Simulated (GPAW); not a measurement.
# Core-hole calculation of the O K edge in LiMnO2 (C2/m), part 2 of 3

What does one-electron theory with a core hole give for the O K edge of LiMnO2 (C2/m)?

GPAW 26.7.0; X-ray absorption from dipole matrix elements to empty bands, plane-wave PAW LDA+U.

So far. Step 2 (Ground state of the crystal): The mesh shows a gap of 2.09 eV, so the hole is first treated in a charged cell, without the excited electron. Step 3 (Spectrum without a core hole, O atom 3): Main maxima below 24 eV (height): 0.3 eV (1.33), 2.3 eV (1.41) and 10.5 eV (2.39). A K edge sees empty p states; the first features are O p mixed into the empty d states of the Mn neighbours, and the broad ones above probably into the cations' higher empty bands.

### 4. Supercell without a hole, the energy reference

Level of this step: plane-wave PAW DFT, LDA+U, self-consistent field (GPAW).

The photon energy needs a difference of total energies, so the cell and mesh of the coming hole run are first run without a hole.

The input, scf.py:

```python
import numpy as np
from ase import Atoms
from ase.parallel import parprint, paropen
from gpaw import GPAW, PW, FermiDirac, Mixer, MixerDif, setup_paths
from gpaw.test import gen
setup_paths.insert(0, '.')
gen('O', name='nch1s', xcname='LDA', corehole=(1, 0, 0), write_xml=True)
from gpaw.mpi import world
world.barrier()

atoms = Atoms('Mn8O16Li8',
    cell=[[-0.35268205, 4.21481173, -4.80625565],
     [5.08805926, -1.40493724, -4.80625565],
     [-5.79342335, -1.40493724, -4.80625565]],
    scaled_positions=[[0, 0, 0],
     [0, 0.5, 0.5],
     [0.5, 0.25, 0.25],
     [0.5, 0.75, 0.75],
     [0.75, 0.875, 0.375],
     [0.75, 0.375, 0.875],
     [0.25, 0.125, 0.625],
     [0.25, 0.625, 0.125],
     [0.80844134, 0.15791713, 0.2674069],
     [0.80844134, 0.65791713, 0.7674069],
     [0.30844134, 0.40791713, 0.5174069],
     [0.30844134, 0.90791713, 0.0174069],
     [0.55844134, 0.53291713, 0.1424069],
     [0.55844134, 0.03291713, 0.6424069],
     [0.05844134, 0.78291713, 0.3924069],
     [0.05844134, 0.28291713, 0.8924069],
     [0.94155866, 0.21708287, 0.6075931],
     [0.94155866, 0.71708287, 0.1075931],
     [0.44155866, 0.46708287, 0.8575931],
     [0.44155866, 0.96708287, 0.3575931],
     [0.69155866, 0.59208287, 0.4825931],
     [0.69155866, 0.09208287, 0.9825931],
     [0.19155865, 0.84208287, 0.7325931],
     [0.19155865, 0.34208287, 0.2325931],
     [0.875, 0.9375, 0.6875],
     [0.875, 0.4375, 0.1875],
     [0.375, 0.1875, 0.9375],
     [0.375, 0.6875, 0.4375],
     [0.625, 0.8125, 0.0625],
     [0.625, 0.3125, 0.5625],
     [0.125, 0.0625, 0.3125],
     [0.125, 0.5625, 0.8125]],
    magmoms=[4.0, 4.0, 4.0, 4.0, -4.0, -4.0, -4.0, -4.0, 0.0, 0.0, 0.0, 0.0, 0.0, 0.0, 0.0, 0.0, 0.0, 0.0, 0.0, 0.0, 0.0, 0.0, 0.0, 0.0, 0.0, 0.0, 0.0, 0.0, 0.0, 0.0, 0.0, 0.0],
    pbc=True)
atoms.calc = calc = GPAW(legacy_gpaw=True, mode=PW(500, force_complex_dtype=True), xc='LDA', setups={'Mn': ':d,4', 8: 'nch1s'},
    kpts={'size': (2, 2, 2), 'gamma': True}, occupations=FermiDirac(0.02),
    charge=0, mixer=MixerDif(0.05, 8, 50), maxiter=150,
    convergence={'density': 0.0001, 'eigenstates': 1e-6}, txt='scf.txt')
energy = atoms.get_potential_energy() + calc.get_reference_energy()
ef = calc.get_fermi_level()
out = dict(energy=energy, fermi=ef, forces=atoms.get_forces().tolist(), magmoms=atoms.get_magnetic_moments().tolist())
parprint(f'all-electron energy {energy:.4f} eV, Fermi level {ef:.4f} eV')
ev = np.array([[calc.get_eigenvalues(k, s) for k in range(len(calc.get_ibz_k_points()))] for s in range(calc.get_number_of_spins())])
out['homo'], out['lumo'], out['counts'] = ev[ev < ef].max(), ev[ev > ef].min(), sorted(set((ev < ef).sum((0, 2)).tolist()))
out['filled'] = (ev[:, 0] < ef).sum(1).tolist()
import json
with paropen('out.json', 'w') as f:
    json.dump(out, f)
```

Run with:

```bash
> OMP_NUM_THREADS=1 mpirun -n 4 gpaw python scf.py
```

Numbers of over 12 decimals in the logs are rounded to 6 here.

The program printed:

```text
Input parameters:
  convergence: {density: 0.0001,
                eigenstates: 1e-06}
  kpts: {gamma: True,
         size: (2, 2, 2)}
  maxiter: 150
  mixer: {backend: pulay,
          beta: 0.05,
          method: difference,
          nmaxold: 8,
          weight: 50}
  mode: {ecut: 500.0,
         force_complex_dtype: True,
         name: pw}
  occupations: {fixmagmom: False,
                name: fermi-dirac,
[...]
2s(2) :    -0.872866     1.079797
*s    :     0.127134
2p(4) :    -0.337925     0.876472
*p    :     0.662075
*d    :     0.000000
--------------------------------

Diagonalizing with gridspacing h=0.050

state   all-electron     PAW
-------------------------------
2s:      -0.872866    -0.873954
2p:      -0.337925    -0.341740
*d:                    0.050276
*f:                    0.077289
-------------------------------
all-electron energy -285924.9048 eV, Fermi level 5.5922 eV
[key lines of the parts left out:]
Converged after 18 iterations.
Dipole moment: (-0.000062, 0.000001, 0.000004) |e|*Ang
Free energy:   -237.729550
Fermi level: 5.59221
```

Reference energy: -285924.905 eV with the cores included.

### 5. Spectrum with FCH, O atom 3

The holes are 6.4 Å apart. In GPAW the data set carries the hole's charge, so charge=0 means a charged cell and charge=-1 a neutral one. The excited electron is left out and a uniform background balances the charge. After the field has converged, empty bands are computed with the density fixed and the dipole matrix elements are summed.

The input, xas.py:

```python
import numpy as np
from ase import Atoms
from ase.parallel import parprint, paropen
from gpaw import GPAW, PW, FermiDirac, Mixer, MixerDif, setup_paths
from gpaw.test import gen
setup_paths.insert(0, '.')
gen('O', name='fch1s', xcname='LDA', corehole=(1, 0, 1), write_xml=True)
from gpaw.mpi import world
world.barrier()

atoms = Atoms('Mn8O16Li8',
    cell=[[-0.35268205, 4.21481173, -4.80625565],
     [5.08805926, -1.40493724, -4.80625565],
     [-5.79342335, -1.40493724, -4.80625565]],
    scaled_positions=[[0, 0, 0],
     [0, 0.5, 0.5],
     [0.5, 0.25, 0.25],
     [0.5, 0.75, 0.75],
     [0.75, 0.875, 0.375],
     [0.75, 0.375, 0.875],
     [0.25, 0.125, 0.625],
     [0.25, 0.625, 0.125],
     [0.80844134, 0.15791713, 0.2674069],
     [0.80844134, 0.65791713, 0.7674069],
     [0.30844134, 0.40791713, 0.5174069],
     [0.30844134, 0.90791713, 0.0174069],
     [0.55844134, 0.53291713, 0.1424069],
     [0.55844134, 0.03291713, 0.6424069],
     [0.05844134, 0.78291713, 0.3924069],
     [0.05844134, 0.28291713, 0.8924069],
     [0.94155866, 0.21708287, 0.6075931],
     [0.94155866, 0.71708287, 0.1075931],
     [0.44155866, 0.46708287, 0.8575931],
     [0.44155866, 0.96708287, 0.3575931],
     [0.69155866, 0.59208287, 0.4825931],
     [0.69155866, 0.09208287, 0.9825931],
     [0.19155865, 0.84208287, 0.7325931],
     [0.19155865, 0.34208287, 0.2325931],
     [0.875, 0.9375, 0.6875],
     [0.875, 0.4375, 0.1875],
     [0.375, 0.1875, 0.9375],
     [0.375, 0.6875, 0.4375],
     [0.625, 0.8125, 0.0625],
     [0.625, 0.3125, 0.5625],
     [0.125, 0.0625, 0.3125],
     [0.125, 0.5625, 0.8125]],
    magmoms=[4.0, 4.0, 4.0, 4.0, -4.0, -4.0, -4.0, -4.0, 0.0, 0.0, 0.0, 0.0, 0.0, 0.0, 0.0, 0.0, 0.0, 0.0, 0.0, 0.0, 0.0, 0.0, 0.0, 0.0, 0.0, 0.0, 0.0, 0.0, 0.0, 0.0, 0.0, 0.0],
    pbc=True)
atoms.calc = calc = GPAW(legacy_gpaw=True, mode=PW(500, force_complex_dtype=True), xc='LDA', setups={'Mn': ':d,4', 8: 'fch1s'},
    kpts={'size': (2, 2, 2), 'gamma': True}, occupations=FermiDirac(0.02),
    charge=0, mixer=MixerDif(0.05, 8, 50), maxiter=150,
    convergence={'density': 0.0001, 'eigenstates': 1e-6}, txt='scf.txt')
energy = atoms.get_potential_energy() + calc.get_reference_energy()
ef = calc.get_fermi_level()
out = dict(energy=energy, fermi=ef, forces=atoms.get_forces().tolist(), magmoms=atoms.get_magnetic_moments().tolist())
parprint(f'all-electron energy {energy:.4f} eV, Fermi level {ef:.4f} eV')
ev = np.array([[calc.get_eigenvalues(k, s) for k in range(len(calc.get_ibz_k_points()))] for s in range(calc.get_number_of_spins())])
out['homo'], out['lumo'], out['counts'] = ev[ev < ef].max(), ev[ev > ef].min(), sorted(set((ev < ef).sum((0, 2)).tolist()))
out['filled'] = (ev[:, 0] < ef).sum(1).tolist()

from ase.units import Ha
from gpaw.xas import dipole_matrix_elements
nb = int(calc.get_number_of_electrons() / 2) + 217
top, nb = nb, nb + 8 + nb // 12
nscf = calc.fixed_density(kpts={'size': (3, 3, 2), 'gamma': True}, nbands=nb,
    convergence={'bands': top, 'eigenstates': 5e-3}, maxiter=60, txt='nscf.txt')
cell = atoms.cell.array
ops = [cell.T @ U.T @ np.linalg.inv(cell.T) for U in nscf.wfs.kd.symmetry.op_scc]
filled = [112, 112]  # bands filled in the ground state, by spin
E = np.arange(-6, 34, 0.1)
fwhm = np.interp(E, [4, 25], [0.9, 3.5])
Y, X, zero, highest = 0, 0, 1e9, 1e9
for spin in range(nscf.get_number_of_spins()):
    wfs = nscf.wfs
    mine = wfs.bd.get_slice()  # this rank's bands
    A = dipole_matrix_elements(wfs.setups[8])
    eps = np.zeros((wfs.kd.nibzkpts, nb))
    d = np.zeros((3, A.shape[1], wfs.kd.nibzkpts, nb), complex)
    for kpt in wfs.kpt_u:
        if kpt.s == spin and 8 in kpt.P_ani:
            eps[kpt.k, mine] = kpt.eps_n * Ha
            d[:, :, kpt.k, mine] = (kpt.weight * wfs.nspins / 2) ** 0.5 * np.inner(A, kpt.P_ani[8])
    world.sum(eps)
    world.sum(d)
    T = np.einsum('amkn,bmkn->abkn', d, d.conj()).real
    T = sum(np.einsum('ai,ijkn,bj->abkn', R, T, R) for R in ops) / len(ops)
    empty = np.ones_like(eps, bool) & (np.arange(nb) >= filled[spin])
    zero, highest = min(zero, eps[empty].min()), min(highest, eps[:, top - 1].min())
    lines = [(eps, T, empty)] if spin == 0 else lines + [(eps, T, empty)]
for eps, T, empty in lines:
    f = np.einsum('aakn->akn', T).reshape(3, -1)
    x = eps.ravel() - zero
    w = np.interp(x, E, fwhm) / 2.35482
    g = np.exp(-0.5 * ((E[:, None] - x) / w) ** 2) / (w * (2 * np.pi) ** 0.5)
    Y = Y + (f * empty.ravel()) @ g.T
    X = X + (f * ~empty.ravel()) @ g.T
out.update(E=E.round(2).tolist(), xas=Y.tolist(), xes=X.tolist(), zero=zero, valid=highest - zero, nk=len(eps), nb=nb)
for i in range(0, len(E), 10):
    parprint(f'{E[i]:7.2f}', *(f'{v:10.3e}' for v in Y[:, i]))
import json
with paropen('out.json', 'w') as f:
    json.dump(out, f)
```

Run with:

```bash
> OMP_NUM_THREADS=1 mpirun -n 4 gpaw python xas.py
```

The program printed:

```text
Input parameters:
  convergence: {density: 0.0001,
                eigenstates: 1e-06}
  kpts: {gamma: True,
         size: (2, 2, 2)}
  maxiter: 150
  mixer: {backend: pulay,
          beta: 0.05,
          method: difference,
          nmaxold: 8,
          weight: 50}
  mode: {ecut: 500.0,
         force_complex_dtype: True,
         name: pw}
  occupations: {fixmagmom: False,
                name: fermi-dirac,
                width: 0.02}
  setups: {8: fch1s,
           Mn: :d,4}

Initialize ...

[... PAW data sets ...]

Reference energy: -285136.508526  # eV

Spin-polarized calculation.
Initial magnetic moment: 0.000000

[... convergence settings ...]
Symmetries present (total): 1
  [... symmetry matrices ...]

8 k-points: 2 x 2 x 2 Monkhorst-Pack grid + [1/4,1/4,1/4]
8 k-points in the irreducible part of the Brillouin zone
       k-points in crystal coordinates                weights
   0:     0.00000000    0.00000000    0.00000000          1/8
   1:     0.00000000    0.00000000    0.50000000          1/8
   2:     0.00000000    0.50000000    0.00000000          1/8
   3:     0.00000000    0.50000000    0.50000000          1/8
   4:     0.50000000    0.00000000    0.00000000          1/8
   5:     0.50000000    0.00000000    0.50000000          1/8
   6:     0.50000000    0.50000000    0.00000000          1/8
   7:     0.50000000    0.50000000    0.50000000          1/8

Wave functions: Plane wave expansion
  Cutoff energy: 500.000 eV
  Number of coefficients (min, max): 7440, 7486
  Pulay-stress correction: 0.000000 eV/Ang^3 (de/decut=0.000000)
  Using FFTW library
  Wavefunction extrapolation:
    Improved wavefunction reuse through dual PAW basis

Occupation numbers: Fermi-Dirac:
  width: 0.0200  # eV

Eigensolver
   Davidson(niter=2)

Densities:
  Coarse grid: 35*40*40 grid
  Fine grid: 70*80*80 grid
  Total Charge: 1.000000

Density mixing:
  Method: difference
  Backend: pulay
  Linear mixing parameter: 0.05
  old densities: 8
  Width of damping distribution: 1.1
  Damping of long wavelength oscillations: 50

[... Hamiltonian set-up ...]
Number of atoms: 32
Number of atomic orbitals: 200
Number of bands in calculation: 139
Number of valence electrons: 224
Bands to converge: occupied

... initialized

Initializing position-dependent things.

Density initialized from atomic densities
Creating initial wave functions:
  139 bands from LCAO basis set

                     Mn

                  Li

                      O
              Mn     Mn    Mn
             O      Mn    O
                   O     Li     O
          LO    O Li   LiO    OLi
         O      Li    O
               O            O
              Mn    On     Mn
                   O

                       Li

Atomic positions and initial magnetic moments

Positions:
   0 Mn     0.000000    0.000000    0.000000    ( 0.0000,  0.0000,  4.0000)
   1 Mn    -0.352682   -1.404937   -4.806256    ( 0.0000,  0.0000,  4.0000)
   2 Mn    -0.352682    1.404937   -4.806256    ( 0.0000,  0.0000,  4.0000)
   3 Mn    -0.705364    0.000000   -9.612511    ( 0.0000,  0.0000,  4.0000)
   4 Mn     2.015007    1.404937   -9.612511    ( 0.0000,  0.0000, -4.0000)
   5 Mn    -3.425735    1.404937   -9.612511    ( 0.0000,  0.0000, -4.0000)
   6 Mn    -3.073053    0.000000   -4.806256    ( 0.0000,  0.0000, -4.0000)
[...]
29 Li    -1.889208    1.404937   -7.209383    ( 0.0000,  0.0000,  0.0000)
  30 Li    -1.536526    0.000000   -2.403128    ( 0.0000,  0.0000,  0.0000)
  31 Li    -1.889208   -1.404937   -7.209383    ( 0.0000,  0.0000,  0.0000)

Unit cell:
           periodic     x           y           z      points  spacing
  1. axis:    yes   -0.352682    4.214812   -4.806256    35     0.1541
  2. axis:    yes    5.088059   -1.404937   -4.806256    40     0.1629
  3. axis:    yes   -5.793423   -1.404937   -4.806256    40     0.1707

[...]
5 Mn ( 0.000000,  0.000000, -3.719651)
   6 Mn ( 0.000000,  0.000000, -3.719267)
   7 Mn ( 0.000000,  0.000000, -3.721538)
   8 O  ( 0.000000,  0.000000, -0.154056)
   9 O  ( 0.000000,  0.000000, -0.036754)
  10 O  ( 0.000000,  0.000000, -0.038542)
  11 O  ( 0.000000,  0.000000, -0.037824)
  12 O  ( 0.000000,  0.000000,  0.036893)
  13 O  ( 0.000000,  0.000000,  0.033774)
  14 O  ( 0.000000,  0.000000,  0.033930)
[...]
21 O  ( 0.000000,  0.000000, -0.040434)
  22 O  ( 0.000000,  0.000000, -0.040868)
  23 O  ( 0.000000,  0.000000, -0.036242)
  24 Li ( 0.000000,  0.000000,  0.000008)
  25 Li ( 0.000000,  0.000000,  0.001439)
  26 Li ( 0.000000,  0.000000,  0.000288)
  27 Li ( 0.000000,  0.000000, -0.000089)
  28 Li ( 0.000000,  0.000000, -0.000522)
  29 Li ( 0.000000,  0.000000,  0.002685)
  30 Li ( 0.000000,  0.000000,  0.002852)
  31 Li ( 0.000000,  0.000000, -0.000298)

Energy contributions relative to reference atoms: (reference = -285136.508526)

Kinetic:       +217.267662
Potential:     -222.347514
External:        +0.000000
XC:            -264.802407
Entropy (-ST):   -0.000000
Local:           +0.473630
SIC:             +0.000000
--------------------------
Free energy:   -269.408629
Extrapolated:  -269.408629

Spin contamination: 16.501746 electrons
Showing only first 2 kpts
                      Up                     Down
 Kpt  Band  Eigenvalues  Occupancy  Eigenvalues  Occupancy
  0   110      4.36918    1.00000      4.34622    1.00000
  0   111      4.45993    1.00000      4.54333    1.00000
  0   112      6.20972    0.00000      6.87820    0.00000
  0   113      6.35591    0.00000      6.94488    0.00000

  1   110      4.31515    1.00000      4.31950    1.00000
  1   111      4.40700    1.00000      4.39736    1.00000
  1   112      6.24712    0.00000      7.00465    0.00000
  1   113      6.46100    0.00000      7.14645    0.00000

Fermi level: 5.41728

Gap: 1.473 eV
Transition (v -> c):
  (s=1, k=7, n=111, [0.50, 0.50, 0.50]) -> (s=0, k=3, n=112, [0.00, 0.50, 0.50])
Direct/indirect transitions are different
Direct gap: 1.570 eV
Transition at: (s=1->0, k=7, n=111, [0.50, 0.50, 0.50])

Forces in eV/Ang:
  0 Mn    0.92441    2.36116    1.61526
  1 Mn   -0.06127   -0.38089   -0.16078
  2 Mn    0.89427   -2.25811    1.53167
  3 Mn   -0.08686    0.28072    0.02634
  4 Mn   -1.45855    0.02230    0.69464
  5 Mn    0.36799   -0.08180    0.07015
  6 Mn   -0.09226   -0.12222    0.03496
[...]
29 Li   -0.34544   -0.49638   -0.49004
 30 Li   -0.34711    0.45017   -0.43358
 31 Li   -0.02111   -0.02309   -0.01748
Scalar-relativistic atomic LDA calculation for O (Oxygen, Z=8)
Core hole in 1s state (1s occupation: 1.0)
300 radial gridpoints.
|------------------------------------------------|
|------------------------------------------------|
[... the atom generator's iteration count ...]

Energy contributions:
-------------------------
Kinetic:      +54.046737
XC:            -5.876031
Potential:   -102.458324
-------------------------
Total:        -54.287618

state      eigenvalue         ekin         rmax
-----------------------------------------------
1s^1.0 :   -21.731873    30.611423        0.127
2s^2.0 :    -1.594915     4.066245        0.801
2p^4.0 :    -1.067100     3.825706        0.682
-----------------------------------------------
(units: Bohr and Hartree)

Generating PAW setup
Kinetic energy of the core from tauc = 30.636371
Cutoffs:
rc(s)=1.300
rc(p)=1.130
rc(d)=1.170
rc(vbar)=1.300
rc(comp)=1.260
rc(nct)=1.300

Kinetic energy of the core states: 30.611423
Charge: 1.0
Core electrons: 1.0
Valence electrons: 6.0
Pseudo-core charge: 0.000198
Shape function alpha=6.299
Pseudo-electron charge 5.280306
state    eigenvalue         norm
--------------------------------
2s(2) :    -1.594915     1.065643
*s    :    -0.594915
2p(4) :    -1.067100     0.787205
*p    :    -0.067100
*d    :     0.000000
--------------------------------

Diagonalizing with gridspacing h=0.050

state   all-electron     PAW
-------------------------------
2s:      -1.594915    -1.596334
2p:      -1.067100    -1.073375
*d:                   -0.060686
*f:                   -0.013559
-------------------------------
all-electron energy -285405.9172 eV, Fermi level 5.4173 eV
  -6.00  3.144e-59  2.033e-60  7.164e-59
  -5.00  7.853e-43  6.998e-44  1.843e-42
  -4.00  2.151e-29  2.839e-30  5.238e-29
  -3.00  6.520e-19  1.455e-19  1.662e-18
  -2.00  2.216e-11  1.034e-11  5.968e-11
  -1.00  8.618e-07  1.067e-06  2.480e-06
  -0.00  4.077e-05  1.517e-04  1.243e-04
[...]
31.00  1.361e-04  1.843e-04  1.226e-04
  32.00  1.144e-04  1.666e-04  9.852e-05
  33.00  9.640e-05  1.345e-04  8.820e-05
[key lines of the parts left out:]
Converged after 29 iterations.
Dipole moment: (-0.152075, 0.466592, 0.288901) |e|*Ang
```

The O K spectrum, O atom 3, full core hole (charged cell) (energy from the lowest empty level; intensity scaled to a mean of 1 over the first 20 eV; polarised curves are means over the symmetry-equivalent atoms):

```
E (eV)  isotropic  ε ∥ x  ε ∥ y  ε ∥ z
 -2.00       0.00   0.00   0.00   0.00
 -1.25       0.00   0.00   0.00   0.00
 -0.50       0.22   0.11   0.24   0.33
  0.25       0.93   0.32   1.50   0.95
  1.00       0.42   0.34   0.49   0.41
  1.75       0.96   1.26   0.73   0.91
  2.50       1.20   1.57   1.02   1.02
  3.25       0.93   0.77   1.25   0.76
  4.00       0.18   0.15   0.24   0.15
  4.75       0.13   0.22   0.08   0.09
  5.50       0.65   0.87   0.49   0.58
  6.25       1.60   1.90   1.35   1.55
  7.00       2.05   2.40   1.72   2.02
  7.75       1.99   2.32   1.75   1.90
  8.50       2.02   2.23   1.88   1.96
  9.25       2.12   1.80   2.42   2.14
 10.00       2.22   1.49   2.96   2.22
 10.75       1.94   1.36   2.59   1.87
 11.50       1.39   1.11   1.73   1.32
 12.25       0.95   0.79   1.08   0.98
 13.00       0.72   0.56   0.74   0.87
 13.75       0.63   0.46   0.52   0.89
 14.50       0.58   0.43   0.44   0.87
 15.25       0.53   0.43   0.46   0.70
 16.00       0.48   0.42   0.50   0.51
 16.75       0.46   0.40   0.57   0.41
 17.50       0.47   0.36   0.66   0.41
 18.25       0.48   0.33   0.69   0.43
 19.00       0.45   0.31   0.62   0.41
 19.75       0.40   0.31   0.50   0.38
 20.50       0.38   0.35   0.42   0.36
 21.25       0.40   0.43   0.41   0.37
 22.00       0.47   0.54   0.44   0.43
 22.75       0.55   0.67   0.48   0.51
 23.50       0.62   0.78   0.50   0.58
 24.25       0.67   0.87   0.50   0.64
 25.00       0.71   0.96   0.49   0.69
 25.75       0.78   1.09   0.48   0.77
 26.50       0.90   1.26   0.52   0.92
 27.25       1.06   1.43   0.64   1.12
 28.00       1.23   1.53   0.83   1.32
 28.75       1.34   1.53   1.07   1.41
 29.50       1.36   1.42   1.30   1.35
 30.25       1.30   1.26   1.46   1.19
 31.00       1.20   1.10   1.49   0.99
 31.75       1.07   0.97   1.40   0.84
```

Main maxima below 24 eV (height): 0.2 eV (0.94), 2.8 eV (1.24), 7.1 eV (2.05) and 9.9 eV (2.23). 

The hole costs E(hole) − E(ground) = 518.99 eV, and the lowest empty level of the hole cell on the spectrum's mesh lies at 6.21 eV, which puts the zero at 525.20 eV.

(Part 2 of 3 ends here.)

[Banner, clock and machine lines of the logs are left out without a mark of their own.]

[Logs are printed without paths, hosts, clocks, repeated set-up lines and the standing remarks that a program may print on its own settings, such as how far it seeks lower states.]

[Hosts, paths, dates, database ids (printed as entryN), source tags and the programs' standing remarks are cut or masked in the printed files.]

[Lists of maxima count a maximum above −3 eV only where it reaches 4 % of the highest in the window and stands out from its surroundings by 2 % of it (1.5 % where it reaches 55 %); shoulders and weaker maxima are passed over, and of the rest the first, up to two pre-edge ones and the few strongest are named.]
